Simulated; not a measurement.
**A convergence test on AlP (F-43m): k mesh of the density**

Wanted: the cheapest k mesh of the density that holds the PBE gap of AlP (F-43m).

Main program and level: unnamed code; DFT, PBE, plane waves, PAW; PAW set soft_1.

Report form: the programs' logs are mostly left out.

## 1. Starting point

Symmetry: F-43m, No. 216, cubic system. The conventional cell has a = 5.473 Å, b = 5.473 Å, c = 5.473 Å, α = 90.00°, β = 90.00°, γ = 90.00°. Al has 4 P at 2.37 Å nearest. Nearest to P lie 4 Al at 2.37 Å. Farther neighbours are not listed.

The cell and positions are those that the Materials Project relaxed with its own functionals (PBE, PBE+U or r2SCAN), kept fixed.

## 2. k mesh of the density: 2×2×2

File input.yaml:

```yaml
crystal:
  lattice:
    - [0.0, 2.736483713, 2.736483713]
    - [2.736483713, 0.0, 2.736483713]
    - [2.736483713, 2.736483713, 0.0]
  atoms:
    - { symbol: Al, position: [0.0, 0.0, 0.0] }
    - { symbol: P, position: [0.75, 0.75, 0.75] }
kpoints:
  mp_grid: { grid: [2, 2, 2] }
  band_path:
    path:
      - [0.0, 0.0, 0.0]
      - [-0.5, -0.5, 0.0]
      - [-0.375, -0.375, 0.25]
      - [-0.375, 0.0, 0.375]
      - [0.0, 0.0, 0.5]
      - [-0.5, -0.25, 0.25]
    npoints: 1
hamiltonian:
  xc: pbe
  pseudopotentials: { kind: paw, paw: { folder: soft_1 } }
scf:
  occupations: { method: fixed }
  n_extra_bands: 4
output:
  eigenvalues: true
```

On the command line:

```bash
> dft run input.yaml --threads 3 --pin off --max-ram 92160MiB --backend cuda --events-out ev --progress --plain --runs-dir out --devices 1 --max-vram 13GiB
```

Elapsed: 6.4 s, on 1 × NVIDIA H100 80GB HBM3 (shared by 6 runs) with 3 threads of AMD EPYC 7R13 (Zen 3), shared host; peak memory 0.84 GiB.

This step gave:

```
gap                  : 1.397 eV
valence top at       : Γ
conduction bottom at : X
least direct gap     : 3.212 eV
```

The gap is indirect, with the least direct gap 1.82 eV higher.

## 3. k mesh of the density: 4×4×4

Changes to input.yaml since step 2:

```diff
@@ -9,3 +9,3 @@
 kpoints:
-  mp_grid: { grid: [2, 2, 2] }
+  mp_grid: { grid: [4, 4, 4] }
   band_path:
```

The job ended after 7.6 s (1 × NVIDIA H100 80GB HBM3 (shared by 6 runs) with 3 threads; peak memory 0.83 GiB; 2.5 s of CPU time).

This step gave:

| Property | Result |
| --- | --- |
| gap | 1.571 eV |
| valence top at | Γ |
| conduction bottom at | X |
| least direct gap | 3.242 eV |

The gap is 1.571 eV, +0.174 eV from the run before at this level.

## 4. k mesh of the density: 8×8×8 (the default)

input.yaml, the sections that differ from step 3:

```yaml
kpoints:
  mp_grid: { grid: [8, 8, 8] }
  band_path:
    path:
      - [[0.0, 0.0, 0.0], [-0.5, -0.5, 0.0], [-0.375, -0.375, 0.25]]
      - [[-0.375, 0.0, 0.375], [0.0, 0.0, 0.0], [0.0, 0.0, 0.5], [-0.5, -0.25, 0.25], [-0.5, -0.5, 0.0]]
    npoints: 10
scf:
  occupations: { method: fermi_dirac, width: 0.02 }
  n_extra_bands: 4
output:
  eigenvalues: true
  write_density: true
  write_potential: true
  elf: true
  volumetric_format: npy
# crystal, hamiltonian: as in step 3
```

Run time: 6.3 s. Hardware: 1 × NVIDIA H100 80GB HBM3 (shared by 6 runs) with 3 threads; peak memory 0.87 GiB; 3 s of CPU time.

This step gave:

```yaml
gap: 1.595 eV
valence_top_at: Γ
conduction_bottom_at: X
least_direct_gap: 3.248 eV
```

The gap is 1.595 eV, +0.024 eV from the run before at this level.

## 5. k mesh of the density: 10×10×10

input.yaml, the sections that differ from step 4:

```yaml
kpoints:
  mp_grid: { grid: [10, 10, 10] }
  band_path:
    path:
      - [0.0, 0.0, 0.0]
      - [-0.5, -0.5, 0.0]
      - [-0.375, -0.375, 0.25]
      - [-0.375, 0.0, 0.375]
      - [0.0, 0.0, 0.5]
      - [-0.5, -0.25, 0.25]
    npoints: 1
scf:
  occupations: { method: fixed }
  n_extra_bands: 4
output:
  eigenvalues: true
# crystal, hamiltonian: as in step 4
```

Wall time 5 s (1 × NVIDIA H100 80GB HBM3 (shared by 6 runs) with 3 threads); peak memory 0.85 GiB; 2.9 s of CPU time.

Numbers from this step:

```yaml
gap: 1.596 eV
valence_top_at: Γ
conduction_bottom_at: X
least_direct_gap: 3.248 eV
```

The gap is 1.596 eV, as in the run before at this level.

## 6. The series

Differences are against the last row; a negative gap means that bands overlap, and a run with a band path holds that path's time. Times are wall times on 1 × NVIDIA H100 80GB HBM3 (shared by 6 runs) with 3 threads of AMD EPYC 7R13 (Zen 3), shared host, good to a factor of about two.

```
k mesh of the density  gap (eV)  direct gap (eV)  gap error (eV)  energy error (meV/atom)  irreducible k   time
                2×2×2     1.397            3.212          −0.199                   +909.1              3  6.4 s
                4×4×4     1.571            3.242          −0.025                    +47.7              8  7.6 s
                8×8×8     1.595            3.248         −0.0005                     +0.4             29  6.3 s
             10×10×10     1.596            3.248          +0.000                     +0.0             47    5 s
```

## 7. What came out

| Quantity | Value |
| --- | --- |
| 2×2×2 | 1.397 eV |
| 4×4×4 | 1.571 eV |
| 8×8×8 | 1.595 eV |
| 10×10×10 | 1.596 eV |

The gap holds to 0.02 eV from 8×8×8 on. At 2×2×2 the gap is off by −0.199 eV and the energy by +909 meV/atom. The gap is read over the mesh and added points near the edges, so meshes differ mainly through the density and, for a hybrid, the exchange operator.

[Paths, hosts, dates, memory and timing lines, banners, echoed tables and standing remarks are left out of the program output.]

[Logs are printed without paths, hosts, clocks, repeated set-up lines and the standing remarks that a program may print on its own settings, such as how far it seeks lower states.]

[Runs of the session that timed out or met a known fault of the program may be left out.]

[Cells called generated may have been cut or substituted from an entry of the Crystallography Open Database or the Materials Project.]

[Hosts, paths, dates, database ids (printed as entryN), source tags and the programs' standing remarks are cut or masked in the printed files.]
